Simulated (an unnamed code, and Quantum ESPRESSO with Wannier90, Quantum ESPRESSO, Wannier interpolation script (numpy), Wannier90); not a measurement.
## PdPt in the unnamed code and in Quantum ESPRESSO with Wannier90

The same cell of PdPt goes through two programs. Which numbers are robust?

Method: PBE, plane waves, spinors with spin–orbit coupling; Wannier interpolation, in the unnamed code, and Quantum ESPRESSO with Wannier90.

Report form: the programs' logs are mostly left out.

In doubt: a PseudoDojo file used here is known to give poor structures and forces (steps 5, 6, 7, 8, 9), which bears on pressures, cells, forces and phonons.

**1. The structure**

It takes space group R-3m (No. 166, trigonal). Conventional cell: a = 2.767 Å, b = 2.767 Å, c = 13.681 Å, α = 90.00°, β = 90.00°, γ = 120.00°. Pd has 6 Pd at 2.77 Å and 6 Pt at 2.78 Å nearest. Pt has 6 Pt at 2.77 Å and 6 Pd at 2.78 Å nearest. Farther neighbours are not listed.

Coordinates:

```cif
data_structure
_symmetry_space_group_name_H-M 'P 1'
_symmetry_Int_Tables_number 1
_cell_length_a 4.8320
_cell_length_b 4.8320
_cell_length_c 4.8320
_cell_angle_alpha 33.273
_cell_angle_beta 33.273
_cell_angle_gamma 33.273
_cell_volume 30.23
loop_
_atom_site_label
_atom_site_type_symbol
_atom_site_fract_x
_atom_site_fract_y
_atom_site_fract_z
_atom_site_occupancy
Pd1 Pd 0.00000 0.00000 0.00000 1
Pt2 Pt 0.50000 0.50000 0.50000 1
```

The cell is taken from the Materials Project. The cell comes from a database of computed structures and need not be a phase that has been made.

**2. The state with spin–orbit coupling, the unnamed code**

A spin Hall current needs spin–orbit coupling here, so the states are spinors from the start. The run fixes the density and the energy scale for the windows of the Wannier step. A path through the zone is solved too, as a test for the model.

Contents of input.yaml:

```yaml
crystal:
  lattice:
    - [1.3834012978, 0.7987071117, 4.5603668681]
    - [-1.3834012978, 0.7987071117, 4.5603668681]
    - [0.0, -1.5974142233, 4.5603668681]
  atoms:
    - { symbol: Pd, position: [0.0, 0.0, 0.0] }
    - { symbol: Pt, position: [0.5, 0.5, 0.5] }
kpoints:
  mp_grid: { grid: [9, 9, 9] }
  band_path:
    path:
      - [0.0, 0.0, 0.0]
      - [0.5, 0.5, 0.5]
      - [0.8128837586, 0.1871162414, 0.5]
      - [0.5, -0.1871162414, 0.1871162414]
      - [0.5, 0.0, 0.0]
      - [0.0, 0.0, 0.0]
    npoints: 15
scf:
  occupations: { method: fermi_dirac, width: 0.05 }
  n_extra_bands: 18
  max_iter: 120
hamiltonian:
  xc: pbe
magnetization:
  noncollinear: true
  spin_orbit: true
output:
  write_bands: true
  eigenvalues: true
checkpoint:
  write: ck
```

On the command line:

```console
dft run input.yaml --threads 2 --pin off --max-ram 6144MiB --backend cpu --events-out ev --progress --plain --runs-dir out
```

It took 16 s on 2 threads of Arm Neoverse V2, shared host; peak memory 0.53 GiB; 31 s of CPU time.

This step gave:

- Fermi energy: 21.28 eV

The run, held to time reversal, converged; its Fermi energy lies at 21.28 eV on this program's zero.

**3. The Wannier set**

The dense sums are done on a tight-binding model made from this coarse mesh. The frozen window covers the Fermi energy, where the model has to be best; the outer window reaches high to give the trial orbitals states to project on.

Trial orbitals: Pd 5s, Pd 5p, Pd 4d, Pt 6s, Pt 6p and Pt 5d (36 spinor functions). The windows are counted from the Fermi energy of the run before: outer to 40.7 eV above it, frozen to 3.0 eV.

input.yaml, the sections that differ from step 2:

```yaml
kpoints:
  mp_grid: { grid: [9, 9, 9] }
checkpoint:
  read: ck
output:
  wannier:
    kmesh: [6, 6, 6]
    projections:
      - { species: Pd, l: s, shell: 5 }
      - { species: Pd, l: p, shell: 5 }
      - { species: Pd, l: d, shell: 4 }
      - { species: Pt, l: s, shell: 6 }
      - { species: Pt, l: p, shell: 6 }
      - { species: Pt, l: d, shell: 5 }
    seedname: w
    disentanglement: { window: [12.21, 61.98], frozen_window: [12.21, 24.28] }
# crystal, scf, hamiltonian, magnetization: as in step 2
```

Run time: 57 s. Hardware: 2 threads; peak memory 1.5 GiB.

The run wrote the overlaps, projections and energies for the next step.

**4. Sums over the zone**

The spin Berry curvature peaks sharply where spin–orbit coupling splits states near the Fermi energy, so the sum is repeated on finer meshes, and a temperature smooths the occupation step.

A script picks the subspace from the projections, lowers the spread by a short descent, and takes spin and orbital operators from the orthonormalised projections. Pairs of states closer than 0.02 eV are damped in the spin and orbital sums (the key broadening serves the optics alone). Meshes are rounded to multiples of the Wannier mesh, and the results are averaged over the point group, which imposes its zeros and equalities. The tops of the windows are set anew from the energies on the Wannier mesh. The key l_leaves_out drops the listed p shells from the orbital operator. 

Contents of berry.in:

```
seed = w
model = projections
fermi_energy = 21.28186
temperature = 300
threads = 2
electrons = 20
meshes = 18 18 18  36 36 36  54 54 54
reduce_mesh = true
outer_window = 12.21 61.20
frozen_window = 12.21 24.28
subspace_iterations = 15
spread_steps = 150
start = atomic
l_leaves_out = 2 5  # p shells of the metals
broadening = 0.2
bands_file = bands.tsv
path = 0 0 0  0.5 0.5 0.5  0.81288376 0.18711624 0.5  0.5 -0.18711624 0.18711624  0.5 0 0  0 0 0
check_window = 1.5
```

On the command line:

```console
python berry.py berry.in
```

It took 76 s on 2 threads; peak memory 0.98 GiB; 2 min of CPU time.

The model follows the run's bands within 1.5 eV of the Fermi energy to 2.7 meV r.m.s. and 20 meV at worst, inside the 50 and 400 meV that were set as limits.

On the meshes from coarse to fine the spin Hall component z:xy at 300 K reads 2114, 2164 and 2222 (hbar/e) S/cm. The last step changes it by about 3 %, in the same direction as the step before and not much less, so it is still drifting.

T = 300 K, mesh [54, 54, 54]. The spin Hall conductivity by shift of the Fermi energy, zero at the neutral filling; values in (hbar/e) S/cm:

```
shift of the Fermi energy (eV)   z:xy  x:yz  y:zx
                         -1.50   -221  -243  -264
                         -1.40   -383  -227  -257
                         -1.35   -386  -194  -203
                         -1.25  -79.2    32   8.5
                         -1.20   63.5  88.3  67.1
                         -1.10    197   156   150
                         -1.00    276   214   228
                         -0.95    319   247   279
                         -0.85    462   345   385
                         -0.75    557   430   483
                         -0.70    635   481   540
                         -0.60    790   640   678
                         -0.55    868   730   742
                         -0.45   1245   968   941
                         -0.35   1722  1323  1238
                         -0.30   1948  1509  1426
                         -0.20   2230  1833  1755
                         -0.10   2333  2025  1869
                         -0.05   2284  2027  1847
                          0.00   2222  1925  1759
                          0.05   2141  1795  1648
                          0.10   2049  1696  1558
                          0.20   1835  1502  1384
                          0.30   1566  1275  1176
                          0.35   1459  1153  1060
                          0.45   1284   944   845
                          0.55   1127   803   672
                          0.60   1053   759   608
                          0.70    926   698   542
                          0.75    862   659   535
                          0.85    743   577   528
                          0.95    644   523   501
                          1.00    607   503   486
                          1.10    549   471   459
                          1.20    500   443   433
                          1.25    472   429   420
                          1.35    427   402   394
                          1.40    409   390   383
                          1.50    378   371   363
```

**5. Self-consistent run, Quantum ESPRESSO**

The second program starts from the same cell.

Contents of scf.in:

```
&control
  calculation = 'scf', prefix = 'w', outdir = './tmp', pseudo_dir = './pseudo'
/
&system
  ibrav = 0, nat = 2, ntyp = 2
  ecutwfc = 71
  occupations = 'smearing', smearing = 'fd', degauss = 0.003675
  nbnd = 55
  noncolin = .true., lspinorb = .true.
/
&electrons
  conv_thr = 1e-09, mixing_beta = 0.4, mixing_mode = 'plain', electron_maxstep = 100
/
CELL_PARAMETERS angstrom
 1.38340130 0.79870711 4.56036687
 -1.38340130 0.79870711 4.56036687
 0.00000000 -1.59741422 4.56036687
ATOMIC_SPECIES
 Pd 1.0 Pd.upf
 Pt 1.0 Pt.upf
ATOMIC_POSITIONS crystal
 Pd 0.00000000 0.00000000 0.00000000
 Pt 0.50000000 0.50000000 0.50000000
K_POINTS automatic
 9 9 9 0 0 0
```

On the command line:

```console
OMP_NUM_THREADS=1 mpirun -n 2 pw.x -nk 2 -in scf.in > scf.out
```

Read from the output:

* Fermi energy: 21.37 eV

The run, held to time reversal, converged; its Fermi energy lies at 21.37 eV on this program's zero.

**6. Non-self-consistent run**

This interface needs every point of a uniform mesh, without symmetry, and many empty states for the outer window.

Contents of nscf.in:

```
&control
  calculation = 'nscf', prefix = 'w', outdir = './tmp', pseudo_dir = './pseudo', verbosity = 'low'
/
&system
  ibrav = 0, nat = 2, ntyp = 2
  ecutwfc = 71
  occupations = 'smearing', smearing = 'fd', degauss = 0.003675
  nbnd = 90
  noncolin = .true., lspinorb = .true.
  nosym = .true., noinv = .true.
/
&electrons
  conv_thr = 1e-09, mixing_beta = 0.4, mixing_mode = 'plain', electron_maxstep = 100, diago_full_acc = .true.
/
CELL_PARAMETERS angstrom
 1.38340130 0.79870711 4.56036687
 -1.38340130 0.79870711 4.56036687
 0.00000000 -1.59741422 4.56036687
ATOMIC_SPECIES
 Pd 1.0 Pd.upf
 Pt 1.0 Pt.upf
ATOMIC_POSITIONS crystal
 Pd 0.00000000 0.00000000 0.00000000
 Pt 0.50000000 0.50000000 0.50000000
K_POINTS crystal
216
 0.0000000000 0.0000000000 0.0000000000 0.00462963
 0.0000000000 0.0000000000 0.1666666667 0.00462963
 0.0000000000 0.0000000000 0.3333333333 0.00462963
 ... (the rest of the uniform mesh)
```

On the command line:

```console
OMP_NUM_THREADS=1 mpirun -n 2 pw.x -nk 2 -in nscf.in > nscf.out
```

**7. The interface to Wannier90**

Overlaps between neighbouring points give spreads and the position operator; the spin matrices serve the spin current.

Contents of pw2wan.in:

```
&inputpp
  outdir = './tmp', prefix = 'w', seedname = 'w'
  write_mmn = .true., write_amn = .true., write_spn = .true., spn_formatted = .true.
/
```

On the command line:

```console
OMP_NUM_THREADS=1 mpirun -n 2 pw2wannier90.x -in pw2wan.in > pw2wannier90.out
```

**8. Wannier90**

Wannier90 first disentangles the subspace, then fixes the gauge.

Contents of w.win:

```
num_wann = 36
num_bands = 74
exclude_bands = 1-16
dis_win_max = 64.24
dis_froz_max = 24.37
dis_num_iter = 200
dis_conv_tol = 1e-7
dis_mix_ratio = 0.8
num_iter = 200
conv_tol = 1e-6
conv_window = 4
num_print_cycles = 50
guiding_centres = true
spinors = true
spn_formatted = true
write_u_matrices = true
begin projections
f=0.000000,0.000000,0.000000:s;p;d
f=0.500000,0.500000,0.500000:s;p;d
end projections
begin unit_cell_cart
ang
 1.38340130 0.79870711 4.56036687
 -1.38340130 0.79870711 4.56036687
 0.00000000 -1.59741422 4.56036687
end unit_cell_cart
begin atoms_frac
Pd 0.00000000 0.00000000 0.00000000
Pt 0.50000000 0.50000000 0.50000000
end atoms_frac
mp_grid = 6 6 6
begin kpoints
 0.0000000000 0.0000000000 0.0000000000
 0.0000000000 0.0000000000 0.1666666667
 0.0000000000 0.0000000000 0.3333333333
 ... (the rest of the uniform mesh)
end kpoints
```

On the command line:

```console
OMP_NUM_THREADS=1 mpirun -n 2 wannier90.x w > wannier90.out
```

Numbers from this step:

| Quantity | Value |
| --- | --- |
| gauge-invariant spread | 27.57 Å² |
| diagonal spread | 0.02120 Å² |
| off-diagonal spread | 8.239 Å² |
| total spread | 35.83 Å² |

Interpolated by postw90 (geninterp) along a path through the zone, the model misses the run's bands near the Fermi energy by 3.5 meV r.m.s. (22 meV at most).

**9. Berry-phase sums**

The same sums are made on Wannier90's model.

A script takes Wannier90's subspace and gauge as they are, with no iterations of its own, and reads the exact spin matrices. Pairs of states closer than 0.02 eV are damped in the spin and orbital sums (the key broadening serves the optics alone). Meshes are rounded to multiples of the Wannier mesh, and the results are averaged over the point group, which imposes its zeros and equalities. The key l_leaves_out drops the listed p shells from the orbital operator. 

Contents of berry.in:

```
seed = w
model = wannier90
reduce_mesh = true
fermi_energy = 21.37107
temperature = 300
threads = 2
electrons = 20
meshes = 18 18 18  36 36 36  54 54 54
outer_window = 12.25 64.24
frozen_window = 12.25 24.37
l_leaves_out = 2 5  # p shells of the metals
broadening = 0.05
```

On the command line:

```console
python berry.py berry.in
```

Run time: 52 s. Hardware: 2 threads; peak memory 0.74 GiB; 96 s of CPU time.

The model follows the run's bands within 1.5 eV of the Fermi energy to 3.5 meV r.m.s. and 22 meV at worst, inside the 50 and 400 meV that were set as limits.

On the meshes from coarse to fine the spin Hall component z:xy at 300 K reads 2104, 2161 and 2222 (hbar/e) S/cm. The last step changes it by about 3 %, in the same direction as the step before and not much less, so it is still drifting.

**10. The two chains compared**

Potentials: PAW in the unnamed code, norm-conserving in Quantum ESPRESSO. Cutoffs 420 and 966 eV, self-consistent meshes 9×9×9 and 9×9×9, smearing 0.05 and 0.05 eV.

```
                                              quantity   unnamed  Quantum ESPRESSO
                spin Hall conductivity ((hbar/e) S/cm)      2222              2222
miss along the path near the Fermi energy, r.m.s. (eV)  0.002656            0.0035
```

The runs together, line z:xy. Table of spin Hall conductivity, z:xy by shift of the Fermi energy, zero at the neutral filling; values in (hbar/e) S/cm:

```
shift of the Fermi energy (eV)  unnamed  Quantum ESPRESSO
                         -1.50    -221              -219
                         -1.40    -383              -385
                         -1.35    -386              -390
                         -1.25   -79.2             -91.9
                         -1.20    63.5              46.2
                         -1.10     197               183
                         -1.00     276               263
                         -0.95     319               309
                         -0.85     462               453
                         -0.75     557               563
                         -0.70     635               645
                         -0.60     790               807
                         -0.55     868               883
                         -0.45    1245              1243
                         -0.35    1722              1680
                         -0.30    1948              1908
                         -0.20    2230              2201
                         -0.10    2333              2315
                         -0.05    2284              2276
                          0.00    2222              2222
                          0.05    2141              2150
                          0.10    2049              2069
                          0.20    1835              1895
                          0.30    1566              1595
                          0.35    1459              1495
                          0.45    1284              1308
                          0.55    1127              1135
                          0.60    1053              1061
                          0.70     926               940
                          0.75     862               875
                          0.85     743               742
                          0.95     644               646
                          1.00     607               610
                          1.10     549               553
                          1.20     500               495
                          1.25     472               468
                          1.35     427               427
                          1.40     409               408
                          1.50     378               374
```

**11. Size in conductance quanta**

The volume an atom is 15.12 Å³, and its cube root, d = 2.47 Å, serves as a length scale. One conductance quantum over that length gives (e²/h)/d = 3.874×10⁻⁵ S / 2.47×10⁻⁸ cm = 1568 S/cm. The computed 2222 (ħ/e) × S/cm is 1.42 of that. For a sample with a resistivity of 50 μΩ cm (σ = 2×10⁴ S/cm, a value assumed for the example) the spin Hall angle, θ = (2e/ħ) σ_s/σ, would be 2 × 2222/20000 = 22 %; authors who leave out the factor 2 quote half of that.

**12. Summary of results**

```
spin Hall conductivity, unnamed          : 2222 (hbar/e) S/cm
spin Hall conductivity, Quantum ESPRESSO : 2222 (hbar/e) S/cm
```

What this shows: The spin Hall conductivities, 2222 and 2222, differ by 0 % of the larger, which lies inside the last mesh step of the sums (61), so no difference between the programs is shown. Along the transition series the intrinsic spin Hall conductivity tends to be negative up to about seven s and d electrons an atom and positive beyond, following the sign of L·S. This crystal has 10, and its sign follows the trend. Over the scan the two curves (z:xy) lie furthest apart at a shift of 0.20 eV (1835 against 1895), which is 2.6 % of the larger curve's peak. Both models are summed by one script on like meshes, so this tests the states and the Wannier functions, not the sum. The spin operators differ too: projected for the unnamed code, exact for Quantum ESPRESSO. postw90, at 0 K, on coarse meshes and at the typed Fermi energy, gives a spin Hall component z:xy of 2188 on 14×14×14; sums at 0 K on such meshes scatter, so these are rough checks. Only the intrinsic part is computed; wherever there are carriers, scattering adds side-jump and skew parts of either sign. The cell comes from a database of computed structures and need not be a phase that has been made.

[Logs and program files are shortened in this print: banners, set-up blocks, solver, clock and traceback lines can be left out without a mark of their own.]

[Logs are printed without paths, hosts, clocks, repeated set-up lines and the standing remarks that a program may print on its own settings, such as how far it seeks lower states.]

[Hosts, paths, dates, database ids (printed as entryN), source tags and the programs' standing remarks are cut or masked in the printed files.]

[Where a cell is said to come from a database of computed structures, the database is the Materials Project.]

[Lattice constants of own cells that a recipe calls measured were typed without a cited source.]

[This study's Quantum ESPRESSO runs used version 7.5.]
